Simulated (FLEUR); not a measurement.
# MnS (Rambergite): parallel and opposed starts

Aim: find out whether MnS (Rambergite) carries moments, and which collinear order costs least.

Main program and level: FLEUR MaX-R8.1; PBE with U = 4 eV on Mn d; all-electron FLAPW, Dirac cores, scalar-relativistic bands.

This is a report of a sequence of runs, with most program output left out.

The database entry behind the starting cell differs from later determinations by our own check (about 0.3 % short against later determinations), so it need not match the best structure at ambient conditions.

## 1. The structure

Symmetry: P6_3mc, No. 186, hexagonal system. Conventional cell: a = 3.976 Å, b = 3.976 Å, c = 6.432 Å, α = 90.00°, β = 90.00°, γ = 120.00°. Mn has 4 S at 2.41 to 2.48 Å nearest. S has 4 Mn at 2.41 to 2.48 Å nearest. Farther neighbours and most contacts between anions are not listed.

Structure file:

```xyz
4
Lattice="3.9760 0.0000 0.0000 -1.9880 3.4433 0.0000 0.0000 0.0000 6.4320" Properties=species:S:1:pos:R:3 pbc="T T T"
Mn    0.0000    2.2955    0.0000
Mn    1.9880    1.1478    3.2160
S     0.0000    2.2955    2.4763
S     1.9880    1.1478    5.6923
```

## 2. Start 1: ferro ++

The parallel start is the test of whether parallel moments hold. The U counters the self-interaction that shrinks the moments of a localised shell.

inpgen writes inp.xml from crystal.txt; cutoffs, mixing, functional, smearing and local orbitals are then set in the file. The k list default-1 (kpts.xml, not shown) is a Γ-centred 10×10×6 mesh; where the ranks do not divide the number of points, some are split in two of half the weight.

Contents of inp.xml:

```
<?xml version="1.0" encoding="UTF-8" standalone="no"?>
<fleurInput fleurInputVersion="0.39">
   <comment>
      MnS
   </comment>
   <calculationSetup>
      <cutoffs Kmax="4.29" Gmax="12.9" GmaxXC="12.9" numbands="0"/>
      <scfLoop itmax="120" minDistance="0.0001" maxIterBroyd="15" imix="Anderson" alpha="0.05" precondParam="0.0" spinf="2.0" sdNocoIR="T"/>
      <coreElectrons ctail="T" frcor="F" kcrel="0" coretail_lmax="0"/>
      <xcFunctional name="pbe" relativisticCorrections="F"/>
      <magnetism jspins="2"/>
      <soc l_soc="F" theta="0.0" phi="0.0" spav="F"/>
      <expertModes spex="0" secvar="F"/>
      <geometryOptimization l_f="F" forcealpha="1.0" forcemix="BFGS" epsdisp="0.00001" epsforce="0.00001"/>
      <ldaU l_linMix="F" mixParam="0.05" spinf="1.0"/>
   </calculationSetup>
   <cell>
      <bzIntegration valenceElectrons="42.0" mode="hist" fermiSmearingEnergy="0.00367493">
         <kPointListSelection listName="default-1"/>
         <xi:include xmlns:xi="http://www.w3.org/2001/XInclude" href="kpts.xml"> </xi:include>
      </bzIntegration>
      <xi:include xmlns:xi="http://www.w3.org/2001/XInclude" href="sym.xml"> </xi:include>
      <bulkLattice scale="1.0">
         <bravaisMatrix>
            <row-1>    7.5135510713529081     0.0000000000188973     0.0000000000000000</row-1>
            <row-2>   -3.7567755356859025     6.5069261004216132     0.0000000000000000</row-2>
            <row-3>    0.0000000000000000     0.0000000000000000    12.1547184334272007</row-3>
         </bravaisMatrix>
      </bulkLattice>
   </cell>
   <atomSpecies>
      <species name="Manganese 4.500" element="Mn" atomicNumber="25">
         <mtSphere radius="2.69" gridPoints="889" logIncrement="0.014"/>
         <atomicCutoffs lmax="10" lnonsphr="8"/>
         <electronConfig flipSpins="F">
            <coreConfig>(1s1/2) (2s1/2) (2p1/2) (2p3/2)</coreConfig>
            <valenceConfig>(3s1/2) (3p1/2) (3p3/2) (4s1/2) (3d3/2) (3d5/2)</valenceConfig>
            <stateOccupation state="(3d3/2)" spinUp="1.75" spinDown="0.25"/>
            <stateOccupation state="(3d5/2)" spinUp="3.0" spinDown="0.0"/>
         </electronConfig>
         <energyParameters s="4" p="4" d="3" f="4"/>
         <ldaU l="2" U="4.0" J="0.0" l_amf="F"/>
         <lo type="SCLO" l="0" n="3" eDeriv="0"/>
         <lo type="SCLO" l="1" n="3" eDeriv="0"/>
      </species>
      <species name="Sulfur (S)" element="S" atomicNumber="16">
         <mtSphere radius="1.75" gridPoints="579" logIncrement="0.02"/>
         <atomicCutoffs lmax="6" lnonsphr="4"/>
         <electronConfig flipSpins="F">
            <coreConfig>(1s1/2) (2s1/2) (2p1/2) (2p3/2)</coreConfig>
            <valenceConfig>(3s1/2) (3p1/2) (3p3/2)</valenceConfig>
            <stateOccupation state="(3p1/2)" spinUp="0.666667" spinDown="0.666667"/>
            <stateOccupation state="(3p3/2)" spinUp="1.333333" spinDown="1.333333"/>
         </electronConfig>
         <energyParameters s="3" p="3" d="3" f="4"/>
      </species>
   </atomSpecies>
   <atomGroups>
      <atomGroup species="Manganese 4.500">
         <relPos label="                   1">1.000/3.000 -1.000/3.000 .0000000000</relPos>
         <relPos label="                   2">-1.000/3.000 1.000/3.000 1.000/2.000</relPos>
         <force calculate="T" relaxXYZ="TTT"/>
      </atomGroup>
      <atomGroup species="Sulfur (S)">
         <relPos label="                   3">1.000/3.000 -1.000/3.000 .3850000000</relPos>
         <relPos label="                   4">-1.000/3.000 1.000/3.000 -.1150000000</relPos>
         <force calculate="T" relaxXYZ="TTT"/>
      </atomGroup>
   </atomGroups>
   <output dos="F" band="F" slice="F">
      <bandDOS minEnergy="-.5*Htr" maxEnergy="0.5*Htr" sigma="0.015" storeEVData="T"/>
      <plotting iplot="0" polar="F">
         <plot TwoD="T" vec1="  1.0  0.0  0.0" vec2="  0.0  1.0  0.0" vec3="  0.0  0.0  1.0" zero="  0.0  0.0  0.0" file="plot"/>
      </plotting>
      <moessbauerParams electricFieldGradient="F" isomerShift="F" coreHyperfine="F" valenceHyperfine="F"/>
   </output>
</fleurInput>
```

Contents of crystal.txt:

```
MnS
&input film=F cartesian=F /
3.97599999997  0.00000000001  0.00000000000
-1.98799999999  3.44331700542  0.00000000000
0.00000000000  0.00000000000  6.43200000000
1.8897261246
1.0 1.0 1.0

4
25 0.33333333333  0.66666666667  0.00000000000 : 4.500
25 0.66666666667  0.33333333333  0.50000000000 : 4.500
16 0.33333333333  0.66666666667  0.38500000000
16 0.66666666667  0.33333333333  0.88500000000

&kpt div1=10 div2=10 div3=6 gamma=T /
```

The run is started by

```sh
$ OMP_NUM_THREADS=1 inpgen -f crystal.txt > inpgen.log  # inp.xml is then edited as shown
$ OMP_NUM_THREADS=1 mpirun -n 4 fleur_MPI > fleur.log
```

Wall time 9.1 min (4 MPI ranks of AMD EPYC 7571, shared host); peak memory 0.44 GiB; 36 min of CPU time.

Spin moment in the muffin-tin sphere by atom:

```
atom  spin moment in the muffin-tin sphere (μB)
 Mn1                                       4.73
 Mn2                                       4.73
  S3                                       0.04
  S4                                       0.04
```

Read from the output:

```
free energy                                                       : -84782.7338 eV
program's band gap on this mesh (in a metal only a level spacing) : 1.497 eV
magnetization                                                     : 10 μB
final state                                                       : ferromagnetic
```

After 17 cycles the largest moment stands at 4.73 μB.

## 3. Order 2, typed as antiferro q=(0,1/2,0) +--+

Another pattern of signs weighs the neighbour shells otherwise.

The cell is doubled to 8 atoms to hold this order. The mesh is halved along the doubled vector, so that both cells sample the same points. The k list default-1 (kpts.xml, not shown) is a Γ-centred 10×5×6 mesh.

inp.xml: that of step 2 with these lines changed.

```diff
@@ -17,3 +17,3 @@
    <cell>
-      <bzIntegration valenceElectrons="42.0" mode="hist" fermiSmearingEnergy="0.00367493">
+      <bzIntegration valenceElectrons="84.0" mode="hist" fermiSmearingEnergy="0.00367493">
          <kPointListSelection listName="default-1"/>
@@ -24,4 +24,4 @@
          <bravaisMatrix>
-            <row-1>    7.5135510713529081     0.0000000000188973     0.0000000000000000</row-1>
-            <row-2>   -3.7567755356859025     6.5069261004216132     0.0000000000000000</row-2>
+            <row-1>    7.5135510714095997     0.0000000000000000     0.0000000000000000</row-1>
+            <row-2>   -7.5135510714095997    13.0138522007676372     0.0000000000000000</row-2>
             <row-3>    0.0000000000000000     0.0000000000000000    12.1547184334272007</row-3>
@@ -39,2 +39,16 @@
             <stateOccupation state="(3d5/2)" spinUp="3.0" spinDown="0.0"/>
+         </electronConfig>
+         <energyParameters s="4" p="4" d="3" f="4"/>
+         <ldaU l="2" U="4.0" J="0.0" l_amf="F"/>
+         <lo type="SCLO" l="0" n="3" eDeriv="0"/>
+         <lo type="SCLO" l="1" n="3" eDeriv="0"/>
+      </species>
+      <species name="Manganese -4.500" element="Mn" atomicNumber="25">
+         <mtSphere radius="2.69" gridPoints="889" logIncrement="0.014"/>
+         <atomicCutoffs lmax="10" lnonsphr="8"/>
+         <electronConfig flipSpins="F">
+            <coreConfig>(1s1/2) (2s1/2) (2p1/2) (2p3/2)</coreConfig>
+            <valenceConfig>(3s1/2) (3p1/2) (3p3/2) (4s1/2) (3d3/2) (3d5/2)</valenceConfig>
+            <stateOccupation state="(3d3/2)" spinUp="0.25" spinDown="1.75"/>
+            <stateOccupation state="(3d5/2)" spinUp="0.0" spinDown="3.0"/>
          </electronConfig>
@@ -59,4 +73,9 @@
       <atomGroup species="Manganese 4.500">
-         <relPos label="                   1">1.000/3.000 -1.000/3.000 .0000000000</relPos>
-         <relPos label="                   2">-1.000/3.000 1.000/3.000 1.000/2.000</relPos>
+         <relPos label="                   1">1.000/3.000 1.000/3.000 .0000000000</relPos>
+         <relPos label="                   4">-1.000/3.000 -1.000/3.000 1.000/2.000</relPos>
+         <force calculate="T" relaxXYZ="TTT"/>
+      </atomGroup>
+      <atomGroup species="Manganese -4.500">
+         <relPos label="                   2">1.000/3.000 -1.000/6.000 .0000000000</relPos>
+         <relPos label="                   3">-1.000/3.000 1.000/6.000 1.000/2.000</relPos>
          <force calculate="T" relaxXYZ="TTT"/>
@@ -64,4 +83,9 @@
       <atomGroup species="Sulfur (S)">
-         <relPos label="                   3">1.000/3.000 -1.000/3.000 .3850000000</relPos>
-         <relPos label="                   4">-1.000/3.000 1.000/3.000 -.1150000000</relPos>
+         <relPos label="                   5">1.000/3.000 1.000/3.000 .3850000000</relPos>
+         <relPos label="                   8">-1.000/3.000 -1.000/3.000 -.1150000000</relPos>
+         <force calculate="T" relaxXYZ="TTT"/>
+      </atomGroup>
+      <atomGroup species="Sulfur (S)">
+         <relPos label="                   6">1.000/3.000 -1.000/6.000 .3850000000</relPos>
+         <relPos label="                   7">-1.000/3.000 1.000/6.000 -.1150000000</relPos>
          <force calculate="T" relaxXYZ="TTT"/>
```

Contents of crystal.txt:

```
MnS
&input film=F cartesian=F /
3.97600000000  0.00000000000  0.00000000000
-3.97600000000  6.88663401080  0.00000000000
0.00000000000  0.00000000000  6.43200000000
1.8897261246
1.0 1.0 1.0

8
25 0.33333333340  0.33333333340  0.00000000000 : 4.500
25 0.33333333335  0.83333333335  0.00000000000 : -4.500
25 0.66666666665  0.16666666665  0.50000000000 : -4.500
25 0.66666666660  0.66666666660  0.50000000000 : 4.500
16 0.33333333340  0.33333333340  0.38500000000
16 0.33333333335  0.83333333335  0.38500000000
16 0.66666666665  0.16666666665  0.88500000000
16 0.66666666660  0.66666666660  0.88500000000

&kpt div1=10 div2=5 div3=6 gamma=T /
```

It took 44 min on 4 MPI ranks; peak memory 1.4 GiB.

The run was cut off at its time limit.

## 4. Start 3: antiferro +-

Reversing part of the moments tests the sign of the couplings between them.

The k list default-1 (kpts.xml, not shown) is a Γ-centred 10×10×6 mesh.

inp.xml: that of step 3 with these lines changed.

```diff
@@ -17,3 +17,3 @@
    <cell>
-      <bzIntegration valenceElectrons="84.0" mode="hist" fermiSmearingEnergy="0.00367493">
+      <bzIntegration valenceElectrons="42.0" mode="hist" fermiSmearingEnergy="0.00367493">
          <kPointListSelection listName="default-1"/>
@@ -24,4 +24,4 @@
          <bravaisMatrix>
-            <row-1>    7.5135510714095997     0.0000000000000000     0.0000000000000000</row-1>
-            <row-2>   -7.5135510714095997    13.0138522007676372     0.0000000000000000</row-2>
+            <row-1>    7.5135510713529081     0.0000000000188973     0.0000000000000000</row-1>
+            <row-2>   -3.7567755356859025     6.5069261004216132     0.0000000000000000</row-2>
             <row-3>    0.0000000000000000     0.0000000000000000    12.1547184334272007</row-3>
@@ -73,4 +73,3 @@
       <atomGroup species="Manganese 4.500">
-         <relPos label="                   1">1.000/3.000 1.000/3.000 .0000000000</relPos>
-         <relPos label="                   4">-1.000/3.000 -1.000/3.000 1.000/2.000</relPos>
+         <relPos label="                   1">1.000/3.000 -1.000/3.000 .0000000000</relPos>
          <force calculate="T" relaxXYZ="TTT"/>
@@ -78,4 +77,3 @@
       <atomGroup species="Manganese -4.500">
-         <relPos label="                   2">1.000/3.000 -1.000/6.000 .0000000000</relPos>
-         <relPos label="                   3">-1.000/3.000 1.000/6.000 1.000/2.000</relPos>
+         <relPos label="                   2">-1.000/3.000 1.000/3.000 1.000/2.000</relPos>
          <force calculate="T" relaxXYZ="TTT"/>
@@ -83,4 +81,3 @@
       <atomGroup species="Sulfur (S)">
-         <relPos label="                   5">1.000/3.000 1.000/3.000 .3850000000</relPos>
-         <relPos label="                   8">-1.000/3.000 -1.000/3.000 -.1150000000</relPos>
+         <relPos label="                   3">1.000/3.000 -1.000/3.000 .3850000000</relPos>
          <force calculate="T" relaxXYZ="TTT"/>
@@ -88,4 +85,3 @@
       <atomGroup species="Sulfur (S)">
-         <relPos label="                   6">1.000/3.000 -1.000/6.000 .3850000000</relPos>
-         <relPos label="                   7">-1.000/3.000 1.000/6.000 -.1150000000</relPos>
+         <relPos label="                   4">-1.000/3.000 1.000/3.000 -.1150000000</relPos>
          <force calculate="T" relaxXYZ="TTT"/>
```

Contents of crystal.txt:

```
MnS
&input film=F cartesian=F /
3.97599999997  0.00000000001  0.00000000000
-1.98799999999  3.44331700542  0.00000000000
0.00000000000  0.00000000000  6.43200000000
1.8897261246
1.0 1.0 1.0

4
25 0.33333333333  0.66666666667  0.00000000000 : 4.500
25 0.66666666667  0.33333333333  0.50000000000 : -4.500
16 0.33333333333  0.66666666667  0.38500000000
16 0.66666666667  0.33333333333  0.88500000000

&kpt div1=10 div2=10 div3=6 gamma=T /
```

Run time: 17 min. Hardware: 4 MPI ranks; peak memory 0.55 GiB.

Spin moment in the muffin-tin sphere by atom:

```
atom  spin moment in the muffin-tin sphere (μB)
 Mn1                                       4.66
 Mn2                                      -4.66
  S3                                      -0.01
  S4                                       0.01
```

Numbers from this step:

| Item | Value |
| --- | --- |
| free energy | -84782.8388 eV |
| program's band gap on this mesh (in a metal only a level spacing) | 2.338 eV |
| magnetization | 0 μB |
| final state | antiferromagnetic |

It lies 52.5 meV a seeded atom under the first start, and its largest moment is 4.66 μB against 4.73 μB.

## 5. Order 4, typed as antiferro q=(0,1/2,1/2) +-+-

An opposed order shows whether neighbours prefer unlike signs.

The cell is doubled to 8 atoms to hold this order. Its mesh is not equivalent to the first one. The k list default-1 (kpts.xml, not shown) is a Γ-centred 10×5×10 mesh.

inp.xml: that of step 4 with these lines changed.

```diff
@@ -17,3 +17,3 @@
    <cell>
-      <bzIntegration valenceElectrons="42.0" mode="hist" fermiSmearingEnergy="0.00367493">
+      <bzIntegration valenceElectrons="84.0" mode="hist" fermiSmearingEnergy="0.00367493">
          <kPointListSelection listName="default-1"/>
@@ -24,5 +24,5 @@
          <bravaisMatrix>
-            <row-1>    7.5135510713529081     0.0000000000188973     0.0000000000000000</row-1>
-            <row-2>   -3.7567755356859025     6.5069261004216132     0.0000000000000000</row-2>
-            <row-3>    0.0000000000000000     0.0000000000000000    12.1547184334272007</row-3>
+            <row-1>    7.5135510714095997     0.0000000000000000     0.0000000000000000</row-1>
+            <row-2>   -7.5135510714095997    13.0138522007676372     0.0000000000000000</row-2>
+            <row-3>   -3.7567755357047998     6.5069261003838186    12.1547184334272007</row-3>
          </bravaisMatrix>
@@ -73,3 +73,3 @@
       <atomGroup species="Manganese 4.500">
-         <relPos label="                   1">1.000/3.000 -1.000/3.000 .0000000000</relPos>
+         <relPos label="                   1">1.000/3.000 1.000/3.000 .0000000000</relPos>
          <force calculate="T" relaxXYZ="TTT"/>
@@ -77,3 +77,11 @@
       <atomGroup species="Manganese -4.500">
-         <relPos label="                   2">-1.000/3.000 1.000/3.000 1.000/2.000</relPos>
+         <relPos label="                   2">1.000/3.000 -1.000/6.000 .0000000000</relPos>
+         <force calculate="T" relaxXYZ="TTT"/>
+      </atomGroup>
+      <atomGroup species="Manganese 4.500">
+         <relPos label="                   3">-1.000/3.000 -1.000/12.000 1.000/2.000</relPos>
+         <force calculate="T" relaxXYZ="TTT"/>
+      </atomGroup>
+      <atomGroup species="Manganese -4.500">
+         <relPos label="                   4">-1.000/3.000 5.000/12.000 1.000/2.000</relPos>
          <force calculate="T" relaxXYZ="TTT"/>
@@ -81,3 +89,3 @@
       <atomGroup species="Sulfur (S)">
-         <relPos label="                   3">1.000/3.000 -1.000/3.000 .3850000000</relPos>
+         <relPos label="                   5">1.000/3.000 .1408333333 .3850000000</relPos>
          <force calculate="T" relaxXYZ="TTT"/>
@@ -85,3 +93,11 @@
       <atomGroup species="Sulfur (S)">
-         <relPos label="                   4">-1.000/3.000 1.000/3.000 -.1150000000</relPos>
+         <relPos label="                   6">1.000/3.000 -.3591666667 .3850000000</relPos>
+         <force calculate="T" relaxXYZ="TTT"/>
+      </atomGroup>
+      <atomGroup species="Sulfur (S)">
+         <relPos label="                   7">-1.000/3.000 -.2758333334 -.1150000000</relPos>
+         <force calculate="T" relaxXYZ="TTT"/>
+      </atomGroup>
+      <atomGroup species="Sulfur (S)">
+         <relPos label="                   8">-1.000/3.000 .2241666666 -.1150000000</relPos>
          <force calculate="T" relaxXYZ="TTT"/>
```

Contents of crystal.txt:

```
MnS
&input film=F cartesian=F /
3.97600000000  0.00000000000  0.00000000000
-3.97600000000  6.88663401080  0.00000000000
-1.98800000000  3.44331700540  6.43200000000
1.8897261246
1.0 1.0 1.0

8
25 0.33333333340  0.33333333340  0.00000000000 : 4.500
25 0.33333333330  0.83333333330  0.00000000000 : -4.500
25 0.66666666660  0.91666666660  0.50000000000 : 4.500
25 0.66666666660  0.41666666660  0.50000000000 : -4.500
16 0.33333333330  0.14083333330  0.38500000000
16 0.33333333330  0.64083333330  0.38500000000
16 0.66666666660  0.72416666660  0.88500000000
16 0.66666666660  0.22416666660  0.88500000000

&kpt div1=10 div2=5 div3=10 gamma=T /
```

Elapsed: 58 min, on 4 MPI ranks; peak memory 2.2 GiB.

The run was cut off at its time limit.

(Part 1 of 2 ends here.)

[Logs and program files are shortened in this print: banners, set-up blocks, solver, clock and traceback lines can be left out without a mark of their own.]

[Logs are printed without paths, hosts, clocks, repeated set-up lines and the standing remarks that a program may print on its own settings, such as how far it seeks lower states.]

[Hosts, paths, dates, database ids (printed as entryN), source tags and the programs' standing remarks are cut or masked in the printed files.]

[Where a cell is said to come from a database of computed structures, the database is the Materials Project.]
